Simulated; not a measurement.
# LaGe2Pt2 (P2_1): ballistic conductance

Aim: how many channels does LaGe2Pt2 (P2_1) offer at the Fermi level along one axis?

Method: plane-wave DFT, PBE, PAW files; ballistic transport by layer matching (Landauer), zero bias.

### Step 1. Starting point

Symmetry: P2_1, No. 4, monoclinic system. Conventional cell: a = 4.427 Å, b = 4.438 Å, c = 10.116 Å, α = 90.00°, β = 90.02°, γ = 90.00°. Nearest to La lie 8 Ge at 3.32 to 3.42 Å and 8 Pt at 3.34 to 3.43 Å. Nearest to Ge lie 5 Pt at 2.49 to 2.59 Å and 4 La at 3.32 to 3.42 Å. Ge has 4 Pt at 2.54 to 2.55 Å and 4 Ge at 3.12 to 3.15 Å and 4 La at 3.32 to 3.37 Å nearest. Nearest to Pt lie 5 Ge at 2.49 to 2.55 Å and 4 La at 3.34 to 3.41 Å. Nearest to Pt lie 4 Ge at 2.57 to 2.59 Å and 4 Pt at 3.09 to 3.18 Å and 4 La at 3.35 to 3.43 Å. Farther neighbours are not listed.

### Step 2. The bulk crystal

A single point of the primitive cell comes first: the pressure and the density of states show where the cell and the Fermi level stand.

Input file input.yaml:

```yaml
crystal:
  lattice:
    - [4.4272044314, 0.0, 0.0]
    - [0.0, 4.438111, 0.0]
    - [-0.0026936924, 0.0, 10.1155755706]
  atoms:
    - { symbol: La, position: [0.75077413, 0.75262134, 0.25287377] }
    - { symbol: La, position: [0.24922587, 0.25262134, 0.74712623] }
    - { symbol: Ge, position: [0.75667021, 0.76198561, 0.86934159] }
    - { symbol: Ge, position: [0.24332979, 0.26198561, 0.13065841] }
    - { symbol: Ge, position: [0.25176741, 0.74405368, 0.49940209] }
    - { symbol: Ge, position: [0.74823259, 0.24405368, 0.50059791] }
    - { symbol: Pt, position: [0.75137264, 0.74403384, 0.62330427] }
    - { symbol: Pt, position: [0.24862736, 0.24403384, 0.37669573] }
    - { symbol: Pt, position: [0.25790032, 0.76330553, 0.00108203] }
    - { symbol: Pt, position: [0.74209968, 0.26330553, 0.99891797] }
hamiltonian:
  xc: pbe
scf:
  occupations: { method: fermi_dirac, width: 0.1 }
kpoints:
  mp_grid: { grid: [9, 9, 4] }
output:
  dos: { projected: false, e_range: [-8, 6], de: 0.05 }
  forces: true
  stress: true
```

The run is started by

```bash
$ dft run input.yaml --threads 2 --pin off --max-ram 4096MiB --backend cpu --events-out ev --progress --plain --runs-dir out
```

Numbers of over 12 decimals in the logs are rounded to 6 here.

What it wrote:

```text
Engine: dft, aarch64-unknown-linux-gnu
Pseudopotentials: kind: paw
Pseudopotential: La, paw, valence charge 11, recommended cutoff 420 eV (normal), La.paw
Pseudopotential: Ge, paw, valence charge 14, recommended cutoff 420 eV (normal), Ge.paw
Pseudopotential: Pt, paw, valence charge 18, recommended cutoff 420 eV (normal), Pt.paw
Functional definition: PBE
  parameter kappa = 0.804
  parameter beta = 0.066725
  exchange = pbe_x(kappa = kappa, mu = beta*pi^2/3)
  correlation = pbe_c(beta = beta)
Crystal: 10 atoms, lattice volume = 198.755 Å³
Basis set: ecut = 420 eV, 3929 PW (Γ), exchange–correlation on 60×60×144 points (8 copies of the dense FFT grid, shifted against one another)
Bands: 90, of which v1, the nominal top of the filled ones, is band 75 counted from 1 (74 counted from 0)
Symmetry: 2 space group operations
Space group: P21 (ITA 4), of the structure as read, at distance tolerance 5.8e-5 Å
k-points: 95 of 324 (time reversal used)
Non-local potential: La, projectors of the file, l = 0: 3, l = 1: 2, l = 2: 2, l = 3: 3
Non-local potential: Ge, projectors of the file, l = 0: 2, l = 1: 2, l = 2: 3, l = 3: 1
Non-local potential: Pt, projectors of the file, l = 0: 3, l = 1: 2, l = 2: 2, l = 3: 1
PAW form: soft (Blöchl's): semilocal exchange-correlation on the pseudo side does not see the compensation charge
PAW one-centre angular grid: La, 590 points (default); XC on 64 Gauss nodes
PAW one-centre angular grid: Ge, 590 points (default); XC on 64 Gauss nodes
PAW one-centre angular grid: Pt, 590 points (default); XC on 64 Gauss nodes
Initial density: superposition of atomic densities (neutral atoms: chi_scale 0, normalization atom), corrected by the library's trained network
Initial wavefunctions: pseudopotential atomic-orbital guess
Functional: x = pbe(κ = 0.804, μ = 0.219515), c = pbe(β = 0.066725)
SCF iter   1: F=—  HF=-79781.851846 eV  |F-HF|=—  |Δ(HF+E_count)|=         —  Δρ=3.48e-3  dr2=6.78e-2  ethr=1.77e-3  ⟨swp⟩=5.2  Hψ=27077  notcnv=0
preconditioner: auto → Kerker (q_TF=auto, 2.603 Å⁻¹)  [metal: Δε(μ)=0.005 eV  Ē_g=14.268 eV  σ=0.100 eV  W_gap=0.01  n_scr=56 (ndim 8)  ℏωp=28.1 eV  f_vac=0.000  D(μ)=5.38/eV (n_scr^D=38)]
SCF iter   2: F=—  HF=-79781.852422 eV  |F-HF|=—  |Δ(HF+E_count)|=   5.76e-4  Δρ=1.93e-3  dr2=1.68e-2  ethr=4.52e-5  ⟨swp⟩=2.0  Hψ=15238  notcnv=0
SCF iter   3: F=—  HF=-79781.852798 eV  |F-HF|=—  |Δ(HF+E_count)|=   3.76e-4  Δρ=7.06e-4  dr2=6.78e-3  ethr=1.12e-5  ⟨swp⟩=2.0  Hψ=9222  notcnv=0
SCF iter   4: F=—  HF=-79781.852517 eV  |F-HF|=—  |Δ(HF+E_count)|=   2.81e-4  Δρ=2.86e-4  dr2=3.89e-4  ethr=4.52e-6  ⟨swp⟩=2.0  Hψ=9591  notcnv=0
SCF iter   5: F=—  HF=-79781.852528 eV  |F-HF|=—  |Δ(HF+E_count)|=   1.07e-5  Δρ=1.06e-4  dr2=6.59e-5  ethr=2.60e-7  ⟨swp⟩=2.0  Hψ=14914  notcnv=0
SCF iter   6: F=—  HF=-79781.852452 eV  |F-HF|=—  |Δ(HF+E_count)|=   7.56e-5  Δρ=4.47e-5  dr2=5.49e-6  ethr=4.39e-8  ⟨swp⟩=2.0  Hψ=11639  notcnv=0
SCF iter   7: F=—  HF=-79781.852452 eV  |F-HF|=—  |Δ(HF+E_count)|=   5.63e-7  Δρ=2.35e-5  dr2=2.60e-6  ethr=3.66e-9  ⟨swp⟩=2.0  Hψ=14883  notcnv=0
SCF iter   8: F=—  HF=-79781.852451 eV  |F-HF|=—  |Δ(HF+E_count)|=   1.97e-7  Δρ=7.60e-6  dr2=2.18e-7  ethr=1.73e-9  ⟨swp⟩=2.2  Hψ=13921  notcnv=0
SCF iter   9: F=-79781.852451 eV  HF=-79781.852451 eV  |F-HF|=9.55e-9  |Δ(HF+E_count)|=   3.38e-8  Δρ=2.63e-6  dr2=1.80e-8  ethr=6.67e-11  ⟨swp⟩=6.1  Hψ=33789  notcnv=0
SCF 1 converged in 9 iterations: F = -79781.852451 eV  dr2 = 1.80e-8
  greatest PAW one-centre occupation: 1.000 electrons in one spin orbital (limit 2), on the Pt atom at site 7 (counted from 0), in its partial waves of l = 0
SCF converged after 9 iterations
Free energy (F): -79781.852451 eV
Harris-Foulkes:  -79781.852451 eV  (|F-HF|=9.55e-9)
Internal energy: -79781.673999 eV  (E = F + TS)
E sigma→0 (E₀):  -79781.763225 eV
Entropy (-TS):   -0.178452 eV (-17.845 meV/atom)
Fermi energy:    15.438437 eV
--- Per-component energies (eV) ---
  E_band       = -1301.984374
  E_kinetic    = 3385.329031
  E_local      = -18409.075628  (includes V_loc(G=0)·N_el)
  E_nonlocal   = 2662.702710
  E_hartree    = 7685.028215
  E_xc         = -1632.814803
  E_vxc        = -1771.475636  (∫ρ·V_xc dr)
  E_paw        = -56731.737752  (= ΣΔE_a)
  E_vpaw       = -2539.528849  (= ΣTr[D̂ρ^β])
  E_aug_tail   = 0.002078  (compensation charges beyond the density's cutoff)
  E_ewald      = -16741.107850
  E_smearing   = -0.178452  (= −TS)
  E_closure    = -0.000000  (closes the sum)
  Σ components = -79781.852451   (vs F -79781.852451, Δ=0.00e0)
--- Forces (eV/Å), atoms counted from 1 ---
  atom   1  La    -0.02665279     0.01319140     0.00767059
  atom   2  La     0.02665279     0.01319140    -0.00767059
  atom   3  Ge    -0.02635082    -0.06850698     0.20268915
  atom   4  Ge     0.02635082    -0.06850698    -0.20268915
  atom   5  Ge    -0.02914949     0.05461588     0.02271046
  atom   6  Ge     0.02914949     0.05461588    -0.02271046
  atom   7  Pt     0.00473636     0.06630570    -0.03656591
  atom   8  Pt    -0.00473636     0.06630570     0.03656591
  atom   9  Pt     0.00615944    -0.06560170    -0.02076372
  atom  10  Pt    -0.00615944    -0.06560170     0.02076372
  max |Σ_I F_I| component: 8.61e-6 eV/Å
--- Stress (GPa, compression-positive) ---
       -0.054633       0.000000      -0.090920
        0.000000      -0.209555       0.000000
       -0.090920       0.000000      -0.171131
  P = ⅓ Tr σ = -0.1451 GPa (-1.451 kbar)
--- Band table (eV; the first three rows and the last of 95) ---
  k-point 0: bands = [... 71 lower, 14.5554, 14.5736, 15.0858, 15.9124, 16.3405, 16.8079, 16.8189, 17.1918, ... 11 higher]
  k-point 1: bands = [... 71 lower, 14.4870, 14.4890, 15.0421, 15.9310, 16.3280, 16.5824, 16.9654, 16.9673, ... 11 higher]
  k-point 2: bands = [... 71 lower, 14.4559, 14.9977, 15.0227, 15.7571, 15.9503, 16.3156, 17.1844, 17.1895, ... 11 higher]
  k-point 94: bands = [... 71 lower, 13.6461, 13.7264, 13.8450, 14.4805, 14.5390, 14.8785, 15.0277, 17.3856, ... 11 higher]
```

It took 1.8 min on 2 threads of Arm Neoverse V2, shared host; peak memory 1.3 GiB.

Reading the cycles: dr2 is the Hartree energy of the density residual (eV), the measure of convergence; HF is the Harris–Foulkes estimate of the energy, which meets the free energy F at convergence.

This step gave:

| Property | Result |
| --- | --- |
| free energy | -79781.8525 eV |
| energy at zero smearing | -79781.7632 eV |
| Fermi energy | 15.44 eV |
| pressure | -0.1451 GPa |

The density of states has structure finer than the step of the table below, so its rows give means over 0.25 eV, whole bins alone (the curve runs from -8 to 1.9 eV). Peaks (eV: height): -4.650: 14.4, -3.950: 15.1, -3.550: 22.3, -3.350: 26.4, -3.200: 22.1, -2.750: 16.8, -0.700: 7.76.

Cut short of the highest computed levels, where the bands run out. The density of states by energy, zero at the Fermi level; means over each step:

```tsv
energy (eV)	density of states (states/eV a cell)
-6.50	0.00221
-6.25	1.10
-6.00	3.11
-5.75	5.19
-5.50	7.48
-5.25	7.41
-5.00	8.59
-4.75	9.61
-4.50	11.4
-4.25	13.6
-4.00	13.5
-3.75	12.5
-3.50	17.7
-3.25	20.0
-3.00	10.8
-2.75	13.9
-2.50	9.43
-2.25	4.58
-2.00	4.29
-1.75	5.79
-1.50	5.60
-1.25	4.53
-1.00	4.78
-0.75	6.32
-0.50	5.89
-0.25	5.82
0.00	5.91
0.25	5.13
0.50	4.25
0.75	3.36
1.00	3.48
1.25	3.76
1.50	4.58
1.75	12.4
```

The pressure of -0.15 GPa shows that this functional would shrink the cell, by an amount that the stiffness sets; the lattice is kept as given.

### Step 3. Current along the normal of (001)

The cell is set up so that its first two vectors span the (001) plane. A perfect crystal passes every channel, so the count of right-moving states at the Fermi level is the result. The mesh across the current, 16×16, is finer than the density's, because channels open and close sharply across the zone. Energies from -0.27 to 0.27 eV in steps of 0.036 eV cover the slope of the Fermi function at 300 K, so the program can form a conductance.

System of this step: LaGe2Pt2. The structure is monoclinic, space group P2_1 (No. 4). The conventional cell has a = 4.427 Å, b = 4.438 Å, c = 10.116 Å, α = 90.00°, β = 90.02°, γ = 90.00°. Nearest to Pt lie 4 Ge at 2.57 to 2.59 Å and 4 Pt at 3.09 to 3.18 Å and 4 La at 3.35 to 3.43 Å. Nearest to Ge lie 5 Pt at 2.49 to 2.59 Å and 4 La at 3.32 to 3.42 Å. Nearest to La lie 8 Ge at 3.32 to 3.42 Å and 8 Pt at 3.34 to 3.43 Å. Pt has 5 Ge at 2.49 to 2.55 Å and 4 La at 3.34 to 3.41 Å nearest. Ge has 4 Pt at 2.54 to 2.55 Å and 4 Ge at 3.12 to 3.15 Å and 4 La at 3.32 to 3.37 Å nearest. built on the (0 0 1) plane. Farther neighbours are not listed.

Input file input.yaml:

```yaml
crystal:
  lattice:
    - [4.4272044314, 0.0, 0.0]
    - [0.0, 4.438111, 0.0]
    - [0.0026936924, 0.0, 10.1155755706]
  atoms:
    - { symbol: Pt, position: [0.74209968, 0.23669447, 0.00108203] }
    - { symbol: Ge, position: [0.75667021, 0.73801439, 0.13065841] }
    - { symbol: La, position: [0.24922587, 0.24737866, 0.25287377] }
    - { symbol: Pt, position: [0.75137264, 0.75596616, 0.37669573] }
    - { symbol: Ge, position: [0.74823259, 0.25594632, 0.49940209] }
    - { symbol: Ge, position: [0.25176741, 0.75594632, 0.50059791] }
    - { symbol: Pt, position: [0.24862736, 0.25596616, 0.62330427] }
    - { symbol: La, position: [0.75077413, 0.74737866, 0.74712623] }
    - { symbol: Ge, position: [0.24332979, 0.23801439, 0.86934159] }
    - { symbol: Pt, position: [0.25790032, 0.73669447, 0.99891797] }
hamiltonian:
  xc: pbe
scf:
  occupations: { method: fermi_dirac, width: 0.1 }
kpoints:
  mp_grid: { grid: [9, 9, 4] }
output:
  transmission:
    leads: [[0, 0]]
    kmesh: [16, 16]
    e_range: [-0.27, 0.27]
    de: 0.036
```

What it wrote:

```text
[...]
Crystal: 10 atoms, lattice volume = 198.755 Å³
Basis set: ecut = 420 eV, 3929 PW (Γ)
Bands: 90, of which v1, the nominal top of the filled ones, is band 75 counted from 1 (74 counted from 0)
Symmetry: 2 space group operations
[...]
k-points: 95 of 324 (time reversal used)
[...]
SCF iter   1: F=—  HF=-79781.851630 eV  |F-HF|=—  |Δ(HF+E_count)|=         —  Δρ=3.48e-3  dr2=6.78e-2  ethr=1.77e-3  ⟨swp⟩=5.2  Hψ=26973  notcnv=0
[...]
SCF iter   9: F=-79781.852425 eV  HF=-79781.852425 eV  |F-HF|=9.01e-9  |Δ(HF+E_count)|=   3.58e-8  Δρ=2.60e-6  dr2=1.76e-8  ethr=6.67e-11  ⟨swp⟩=4.7  Hψ=24428  notcnv=0
SCF 1 converged in 9 iterations: F = -79781.852425 eV  dr2 = 1.76e-8
[...]
transmission: 234 of 2340 steps passed
transmission: 468 of 2340 steps passed
[...]
transmission: 2340 of 2340 steps passed
SCF converged after 9 iterations
Free energy (F): -79781.852425 eV
[...]
Internal energy: -79781.673973 eV  (E = F + TS)
E sigma→0 (E₀):  -79781.763199 eV
Entropy (-TS):   -0.178452 eV (-17.845 meV/atom)
Fermi energy:    15.438435 eV
[...]
--- Band table (eV; the first three rows and the last of 95) ---
  k-point 0: bands = [... 71 lower, 14.5554, 14.5736, 15.0858, 15.9124, 16.3405, 16.8079, 16.8189, 17.1918, ... 11 higher]
  k-point 1: bands = [... 71 lower, 14.4870, 14.4890, 15.0421, 15.9310, 16.3280, 16.5825, 16.9654, 16.9673, ... 11 higher]
  k-point 2: bands = [... 71 lower, 14.4559, 14.9977, 15.0227, 15.7571, 15.9503, 16.3156, 17.1844, 17.1895, ... 11 higher]
  k-point 94: bands = [... 71 lower, 13.6386, 13.7037, 13.8637, 14.4803, 14.5443, 14.8798, 15.0228, 17.3849, ... 11 higher]
--- Transmission ---
  basis      : 177 plane waves across, 18 finite elements along
  points     : 130, standing for a mesh of 16 x 16
  filling    : by the input's occupations and mesh, since the crystals that have channels conduct as metals do. If one of these is a semiconductor, that mesh has misplaced its level
  energies   : 16 from -0.270000 to 0.270000 eV about the Fermi level, 0.036000 eV apart; the leads are filled to 0.000000 eV, and channels, transmission and decay are at 0.018000 eV
  crystal 0  : La2Ge4Pt4, at the sites [0, 0], period 10.1156 Å: whole cells are its period
    offset         : up to 0.0000 Å between an atom of the period and one for which it stands
    filled         : 5.2 meV under the level at which it is neutral
    channels       : 8.593750e-1 a spin
    conductance    : 3.0172e14 S/m² at 300 K; may be off by some 0.0 % by where its bands' edges are placed, 21.6 % from the k-mesh, 2.1 % from the distance to neutral
    slowest decay  : 0.0151 /Å at (0.1250, 0.3125)
```

Elapsed: 48 min, on 2 threads; peak memory 1.3 GiB; 68 min of CPU time.

Numbers from this step:

| Property | Result |
| --- | --- |
| free energy | -79781.8524 eV |
| cell area | 19.65 Å² |
| ballistic conductance of the lead | 3.02e14 S/m² |
| estimated errors of the lead's conductance | 0, 21.6, 2.1 % (band edges, k-mesh, distance from neutral) |
| lead conductance per cell | 0.7651 G₀ |

Per spin. Table of open channels, zone mean, lead by energy, zero at the Fermi level:

```tsv
energy (eV)	open channels, zone mean, lead
-0.270	0.531
-0.234	0.438
-0.198	0.469
-0.162	0.375
-0.126	0.445
-0.090	0.570
-0.054	0.586
-0.018	0.703
0.018	0.859
0.054	0.934
0.090	1.04
0.126	1.06
0.162	0.891
0.198	0.898
0.234	0.898
0.270	0.977
```

Open channels over k1 and k2. At -0.0180 eV from the Fermi level (the log's summary may quote the solved energy on the other side of it).

Ten even steps from '_' (0.00) to '@' (3.00):
```
__________----______----________
____--__--__--__--__--__--__--__
--____--__--__________--__--____
____--__--**----__----**--__--__
----__--**@@**********@@**--__--
**----__--**__------__**--__----
__--__--****--______--****--__--
____--____**--______--**____--__
__--__--****--______--****--__--
**----__--**__------__**--__----
----__--**@@**********@@**--__--
____--__--**----__----**--__--__
--____--__--__________--__--____
____--__--__--__--__--__--__--__
__________----______----________
__________****______****________
```
Columns: k1 (b1) from -0.5 to 0.438; rows upwards: k2 (b2) from -0.5 to 0.438.

K parallel (0, 0); listed up to 1.5 Å⁻¹. The Im kz of the slowest decaying states by energy, zero at the Fermi level:

```tsv
energy (eV)	decay 1 (Å⁻¹)	decay 2 (Å⁻¹)	decay 3 (Å⁻¹)	decay 4 (Å⁻¹)
-0.270	0.0386	0.171	0.253	0.258
-0.234	0.0417	0.198	0.256	0.261
-0.198	0.0440	0.218	0.258	0.263
-0.162	0.0458	0.235	0.260	0.266
-0.126	0.047	0.249	0.262	0.268
-0.090	0.0477	0.262	0.269	0.324
-0.054	0.0480	0.267	0.272	0.325
-0.018	0.0478	0.270	0.278	0.325
0.018	0.0471	0.269	0.272	0.285
0.054	0.0460	0.270	0.272	0.291
0.090	0.0443	0.270	0.273	0.296
0.126	0.0421	0.271	0.273	0.299
0.162	0.0392	0.271	0.272	0.300
0.198	0.0355	0.271	0.300	0.325
0.234	0.0306	0.270	0.298	0.325
0.270	0.0238	0.269	0.293	0.324
```

The program's largest error estimate for it is 22 %, from the k-mesh.

By hand: G/A = G0 N/A = 7.748×10⁻⁵ S × 0.7651 / 19.65×10⁻²⁰ m² = 0.302×10¹⁵ S/m², with N the thermal mean of the channels per spin.

(Continued in part 2 of 2.)

[Logs are printed without paths, hosts, clocks, repeated set-up lines and the standing remarks that a program may print on its own settings, such as how far it seeks lower states.]

[Hosts, paths, dates, database ids (printed as entryN), source tags and the programs' standing remarks are cut or masked in the printed files.]
